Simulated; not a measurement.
# AlN (F-43m): Br_N, q = +2, part 2 of 2

Aim: the structure, spin and electronic states of Br_N in AlN (F-43m) with charge +2. The model is a cell of 54 host atoms with 1 N taken out and 1 Br put in.

Plane-wave PAW DFT, r2SCAN; relaxation and single points of a defect supercell at fixed charge in a uniform background.

So far: Set-up; Relaxation, r2SCAN.

### Step 3. Single point on the relaxed structure

Level of this step: plane-wave PAW DFT, r2SCAN; single point of a charged defect supercell on the structure relaxed with r2SCAN; PAW set soft_1.

Defect states can disperse in a cell of this size, so the energy is taken again at a 2×2×2 shifted mesh, on the relaxed structure. This run also reports how far each state near the gap is spread.

The sampling is now a 2×2×2 shifted mesh.

The input, qp2.point/input.yaml:

```yaml
crystal:
  checkpoint: "../qp2.relax.run"
  host: checkpoint
total_charge: 2
basis:
  ecutwfc: 500
  xc_grid: 2
hamiltonian:
  xc: r2scan
  pseudopotentials: { kind: paw, paw: { folder: soft_1 } }
kpoints:
  mp_grid: { grid: [2, 2, 2], shift: [0.5, 0.5, 0.5] }
scf:
  occupations: { method: fermi_dirac, width: 0.01 }
  max_iter: 60
output:
  forces: true
  eigenvalues: true
  charged_corrections:
    epsilon: 4.64
    static_epsilon: 8.51
    defect_position: [0.416667, 0.416667, 0.416667]
  eigenstates: { localisation: true }
  populations: true
  band_densities: [{ bands: [v1, v1] }, { bands: [c1, c1] }]
  write_density: true
  write_potential: true
  volumetric_format: npy
  elf: true
checkpoint:
  read: "../qp2.relax.run"
  write: "../qp2.point.run"
  compress: false
  write_wavefunctions: false
  write_every: 100000
```

Run with:

```
dft run input.yaml --threads 4 --pin off --max-ram 7536MiB --backend cpu --events-out ev --progress --plain --runs-dir out
```

Numbers of over 12 decimals in the logs are rounded to 6 here.

Output:

```text
[...]
crystal.checkpoint: the structure is that of <dir>, a `relax` run, at its step 7: its result, under r2scan at a charge of 2 e; 54 atoms read, 0 with a starting moment; crystal.structure_sha256 for this input is
[...]
Crystal: 54 atoms, lattice volume = 563.102 Å³
Basis set: ecut = 500 eV, 14331 PW (Γ), exchange–correlation on 144×144×144 points (8 copies of the dense FFT grid, shifted against one another)
Bands: 162, of which v1, the nominal top of the filled ones, is band 108 counted from 1 (107 counted from 0)
Symmetry: 1 space group operations
[...]
k-points: 4 of 8 (time reversal used)
[...]
SCF iter   7: F=-27489.459107 eV  HF=-27489.459107 eV  |F-HF|=1.53e-10  |Δ(HF+E_count)|=   5.24e-8  Δρ=1.32e-6  dr2=8.61e-9  dr2_τ=8.21e-10  ethr=4.63e-11  ⟨swp⟩=15.8  Hψ=4469  notcnv=0
SCF 1 converged in 7 iterations: F = -27489.459107 eV  dr2 = 8.61e-9
[...]
SCF converged after 7 iterations
Free energy (F): -27489.459107 eV
[...]
Internal energy: -27489.459107 eV  (E = F + TS)
E sigma→0 (E₀):  -27489.459107 eV
Fermi energy:    9.025560 eV
[...]
--- Forces (eV/Å), atoms counted from 1 ---
  atom   1  Al     0.03861071     0.03704868     0.03933594
  atom   2  N     -0.02499927    -0.03250288    -0.02723919
  [... 7 atoms left out ...]
  atom  10  N      0.02418915    -0.04220328    -0.04339677
  [... 11 atoms left out ...]
  atom  22  N     -0.04552684     0.02979563    -0.04058501
  [... 3 atoms left out ...]
  atom  26  N     -0.04562047    -0.04586112     0.02552383
  atom  27  Al     0.03256722     0.02443743     0.01751064
  atom  28  Br     0.03815927     0.03035248     0.00682999
  atom  29  Al     0.01834934     0.03891134     0.06686733
  [... 3 atoms left out ...]
  atom  33  Al     0.04177814     0.05974748     0.03994591
  [... 6 atoms left out ...]
  atom  40  N     -0.03498921    -0.03043211    -0.11190305
  [... 3 atoms left out ...]
  atom  44  N     -0.03577732    -0.10548279    -0.03644612
  atom  45  Al     0.05270448     0.04540379     0.04818719
  [... 9 atoms left out ...]
  max |Σ_I F_I| component: 1.12e-2 eV/Å
--- Charged-cell corrections in eV (Makov–Payne, q = +2.000 e, ε = 4.640 of the electrons, 8.510 with the ions) ---
[...]
E_corr1          = +2.170906  (monopole, q²α_M/2εL)
  F Makov-Payne    = n/a  (the rows are of the electrons' constant alone; dft place-levels tells what screens the charge)
[...]
--- Band table (eV) ---
[...]
[... further k-points left out ...]
--- Löwdin populations: 54 sites ---
  site symbol       q [e]
     0     Al      1.8677
     1      N      6.0137
  [... 7 atoms left out ...]
     9      N      6.0410
  [... 11 atoms left out ...]
    21      N      6.0411
  [... 3 atoms left out ...]
    25      N      6.0412
    26     Al      1.9406
    27     Br      6.6729
    28     Al      1.9406
  [... 3 atoms left out ...]
    32     Al      1.9409
  [... 6 atoms left out ...]
    39      N      6.0416
  [... 3 atoms left out ...]
    43      N      6.0415
    44     Al      1.9411
  [... 9 atoms left out ...]
  spilling = 0.008003 (of n_electrons = 216.000000)
--- Band densities, each state counted as filled ---
  window                                       electrons  max residual (eV)  cut levels
  bands: [v1, v1]                               2.000000             1.2e-9           1
  bands: [c1, c1]                               2.000000             2.1e-4           0
```

Run time: 47 s. Hardware: 4 threads of Arm Neoverse V1, shared host; peak memory 2.5 GiB; 3 min of CPU time.

Under r2SCAN at a 2×2×2 shifted mesh the largest force component on this structure is 0.11 eV/Å, so it isn't at rest in these settings.

States next to the filling edge at the first k-point, on the run's own zero (eigenstates.tsv). The participation number counts the atoms that a state is spread over, of 54; bands count from 0.

```tsv
spin	band	energy (eV)	occupation	participation	largest share on	share
both	102	6.635	2.00	25.8	N38	0.08
both	103	6.635	2.00	25.8	N6	0.09
both	104	6.728	2.00	27.7	N52	0.07
both	105	6.728	2.00	27.6	N36	0.07
both	106	6.965	2.00	25.0	N48	0.07
both	107	6.965	2.00	25.0	N52	0.07
both	108	11.562	0.00	35.1	Al27	0.07
both	109	11.824	0.00	35.9	Al29	0.08
both	110	11.825	0.00	35.9	Al45	0.08
both	111	12.181	0.00	37.4	Al27	0.08
both	112	12.625	0.00	36.4	Br28	0.08
```

Under r2SCAN at the first k-point of a 2×2×2 shifted mesh, the highest filled state is spread over 25 of 54 atoms, and the lowest empty one, 4.60 eV above it, is spread over 35 of 54 atoms.

Löwdin populations of the atoms near the centre, and their excess over far atoms of the same element, which can also hold differences between inequivalent host sites (the log counts sites from 0):

```tsv
atom	distance from the centre (Å)	electrons	excess
Br28	0.01	6.673	-
Al45	2.30	1.941	0.065
Al27	2.31	1.941	0.064
Al29	2.31	1.941	0.064
Al33	2.31	1.941	0.065
N22	3.11	6.041	0.012
N26	3.11	6.041	0.013
N40	3.11	6.042	0.013
```

Smooth density of the highest filled band in the ac plane at fractional y = 0.417, through the centre, with atoms of N and Br within 0.45 Å of it.

Values in units of 1e-2 Å⁻³, 13 rows by 16 columns, each cell a mean:
```
0.0 0.1 0.3 0.2 0.1 0.0 0.0 0.1 0.1 0.1 0.1 0.0 0.1 0.2 0.1 0.0
0.4 0.1 0.0 0.0 0.1 0.3 0.2 0.0 0.0 0.1 0.5 0.6 0.2 0.0 0.0 0.2
1.3 0.9 0.1 0.0 0.1 0.8 1.4 0.4 0.1 0.1 0.8 3.2 1.5 0.2 0.0 0.2
0.2 1.0 1.0 0.2 0.0 0.2 0.7 1.7 0.5 0.1 0.1 1.1 3.4 1.6 0.3 0.0
0.0 0.1 0.3 0.2 0.0 0.0 0.1 0.3 0.3 0.1 0.0 0.1 0.6 0.8 0.3 0.0
0.2 0.1 0.0 0.0 0.0 0.1 0.0 0.0 0.0 0.1 0.2 0.2 0.0 0.0 0.0 0.1
1.1 0.8 0.1 0.0 0.1 0.2 0.2 0.0 0.0 0.0 0.4 1.3 0.5 0.0 0.0 0.2
0.7 1.5 0.7 0.1 0.0 0.1 0.0 0.1 0.1 0.0 0.1 0.9 1.5 0.5 0.1 0.1
0.1 0.6 0.8 0.2 0.0 0.0 0.0 0.2 0.2 0.0 0.0 0.1 0.7 0.6 0.1 0.0
0.1 0.0 0.1 0.1 0.1 0.1 0.0 0.0 0.0 0.0 0.1 0.1 0.1 0.1 0.0 0.1
1.1 0.5 0.1 0.0 0.1 0.5 0.3 0.1 0.0 0.0 0.3 0.5 0.1 0.0 0.0 0.4
1.9 2.8 0.9 0.1 0.1 0.7 1.5 0.8 0.2 0.0 0.2 1.3 0.8 0.2 0.0 0.2
0.2 1.6 2.1 0.5 0.1 0.1 0.5 1.5 0.6 0.1 0.0 0.1 1.2 0.9 0.2 0.0
```
Columns run along a (9.3 Å), rows up along c (9.3 Å). Atoms in or near the plane, at fractional coordinates: N at (0.08, 0.08), N at (0.08, 0.42), N at (0.08, 0.75), N at (0.42, 0.08), Br at (0.42, 0.42), N at (0.42, 0.75), N at (0.75, 0.08), N at (0.75, 0.42), N at (0.75, 0.75).

Smooth density of the lowest empty band in the ac plane at fractional y = 0.417, through the centre, with atoms of N and Br within 0.45 Å of it.

Ten steps, logarithmic in the rise over the least value, from '_' (0.05 × 1e-2 Å⁻³) to '@' (2.19 × 1e-2 Å⁻³), each cell a mean:
```
****++::::++****++==----..::++**##**++--__..--==++**
++========++**++====--::....--++++++++--....::--==++
==----++******++------::....::--==--::::::::::::--==
++++::--******==::++++==....::::--::--------::::::--
++####==--++**==::##%%##--__..::::==**##**==--::..__
--**%%##==--==--::##@@##++..::::::==##%%%%**--::::..
====**##**==------++####==--==++==::++####++::--====
**==--++++++++++++==++++----++****==::==++==::--++**
##**--..--==++++++==--::..--++####**==::::----==**##
##**==::..--========::....::==**##**++--::::--==++**
**++==::..::--------::..::::--==++**++--....::--==++
====--......::::--------::::::::----==--____......::
==++++--......::--==--====::::....::==++++--......::
**##%%##++--::..--==::--==--..::::==**##%%**--::::--
++##@@%%**====----====--==--::----==**%%@@##++------
====****++========------==----====++==++**++----====
==--::::----==++++==::::::----==++++==::::::--==++++
++====++****++==++==--....::--==++++==--==++++++****
**++==++**##**========::..::::--==++==--++******++**
**##++--++****++--++++--....::::--++++==--++****====
**%%%%**::++**==--##%%**::..::::..==####++--++++==..
##@@@@@@**--==--::##@@##==::====--::++%%%%++::======
##@@@@@@%%++==--::++%%##++==++****====++##**----++**
######********++====++**====++####**++--==++====++**
```
Columns run along a (9.3 Å), rows up along c (9.3 Å). Atoms in or near the plane, at fractional coordinates: N at (0.08, 0.08), N at (0.08, 0.42), N at (0.08, 0.75), N at (0.42, 0.08), Br at (0.42, 0.42), N at (0.42, 0.75), N at (0.75, 0.08), N at (0.75, 0.42), N at (0.75, 0.75).

Electrostatic potential energy in the ac plane at fractional y = 0.417, through the centre, with atoms of N and Br within 0.45 Å of it. With pseudopotentials it is smooth inside the atoms' cores, unlike the true potential.

Ten even steps from '_' (-44 eV) to '@' (11 eV), each cell a mean:
```
**##@@@@@@@@##******%%@@@@@@%%##****##%%@@@@@@%%****
**##%%@@@@@@%%##****##@@@@@@@@%%****##%%@@@@@@@@##**
##%%@@@@@@@@@@@@%%##%%@@@@@@@@@@%%%%%%%%@@@@@@@@@@%%
%%##%%@@@@@@@@@@@@####@@@@@@@@@@@@%%##%%@@@@@@@@@@@@
++::--##@@@@@@@@%%==::==%%@@@@@@@@##----**@@@@@@@@@@
**..__--##%%##%%%%++____==%%@@@@@@%%--__..**@@@@@@@@
%%==..::**%%########--..--##%%####%%**::..==%%%%####
##%%##**%%%%##****%%%%****%%%%****##%%##++##%%##****
**##@@@@@@@@%%######@@@@@@@@%%##****##%%@@@@@@%%****
**##%%@@@@@@@@%%%%%%@@@@@@@@@@%%##**##%%@@@@@@@@##**
##%%@@@@@@@@@@@@%%##%%@@@@@@@@@@%%%%%%%%@@@@@@@@@@%%
%%##%%@@@@@@@@%%**====**%%@@@@@@@@%%##%%@@@@@@@@@@@@
++::==##@@@@@@%%++____..++%%@@@@@@##--::++@@@@@@@@@@
**..__--%%@@@@%%**______..**%%@@@@%%--__..**@@@@@@@@
##==..::**@@%%%%##==______--%%%%%%%%**::..==%%%%####
####**++##%%####%%##==....==##%%########++**%%##****
**##@@@@@@%%##**##%%%%##**##%%%%##**####%%@@@@%%****
**##%%@@@@%%##****##%%@@@@@@@@@@%%##**##%%@@@@@@##**
##%%@@@@@@@@%%%%##%%@@@@@@@@@@@@@@%%####%%@@@@@@@@%%
%%##%%@@@@@@@@@@%%%%%%@@@@@@@@@@@@@@%%%%@@@@@@@@@@@@
**----##@@@@@@@@%%++--++%%@@@@@@@@%%==--**@@@@@@@@@@
**..__::%%@@@@@@%%==____++@@@@@@@@%%--__..**@@@@@@@@
%%==....**%%####%%##::__--##%%####%%**..__==%%%%####
##%%**++##%%##****####++++%%%%****##%%##++**%%##****
```
Columns run along a (9.3 Å; values clipped at the 3rd and 97th percentile), rows up along c (9.3 Å). Atoms in or near the plane, at fractional coordinates: N at (0.08, 0.08), N at (0.08, 0.42), N at (0.08, 0.75), N at (0.42, 0.08), Br at (0.42, 0.42), N at (0.42, 0.75), N at (0.75, 0.08), N at (0.75, 0.42), N at (0.75, 0.75).

From the caveats of place-levels on the r2SCAN run of this state at a 2×2×2 shifted mesh, each cut to its opening words:

- charge +2: it parts from the run at its places by a charge that spreads by about 2.3 Å along one vector (1.3 Å or more is wide), by its potential at epsilon 4.64, taken [...]
- charge +2: its alignment with the host at atomic sites is doubtful: the mean over the far sites moves by -0.1473 eV from their farther parts to their nearer, more than [...]

### Step 4. What came out

| Item | Value |
| --- | --- |
| charge | +2 |
| total moment | none, the run has no spin polarisation |
| energy gained in the first finished relaxation of this state as set up | 14.30 eV, from the randomly displaced start |
| largest displacement from the ideal sites | 0.42 Å |
| neighbours of Br28 | Al 2.31, Al 2.31, Al 2.31, Al 2.31, N 3.11, N 3.11, N 3.11, N 3.12, N 3.12, N 3.12, N 3.12, N 3.12, N 3.12, N 3.13 Å |
| move of Br28 off its site | 0.01 Å |
| highest filled state at the first k-point | spread over 25 of 54 atoms |
| lowest empty state at the first k-point | 4.60 eV above it, spread over 35 of 54 atoms |

In words: At charge +2 the cell relaxes by 14.30 eV from its start (a figure that depends in part on that start) in its first finished relaxation; after the last one (r2SCAN) atoms stand up to 0.42 Å from the ideal sites; at the first k-point the highest filled state is spread over 25 of 54 atoms and the lowest empty one lies 4.60 eV above it. place-levels (r2SCAN) holds charge +2 at 0 μB, and puts (+2/+1) at 3.12 eV above the valence top, with a gap of 3.92 eV. The energy fell by 14.299 eV from the randomly displaced start; against the sites as typed, Al27 ends farthest off, by 0.42 Å, once the mean shift is taken out. Against a neutral run at the same places, place-levels reads the difference in charge as wide (2.29 Å where it is widest against the cell, wide from 1.31 Å); the carrier so read can be that of either run. What this leaves open: r2SCAN makes the gap too small and tends to spread out bound carriers; force components of up to 0.11 eV/Å remain in a run at the final settings.

[Logs are printed without paths, hosts, clocks, repeated set-up lines and the standing remarks that a program may print on its own settings, such as how far it seeks lower states.]

[Hosts, paths, dates, database ids (printed as entryN), source tags and the programs' standing remarks are cut or masked in the printed files.]

[A defect's name tells the site on which it was built; relaxed atoms can leave that site.]

[For some hosts the program warned that the k-mesh of the response run may be too coarse for force constants and the static dielectric constant; such warnings are not shown here.]
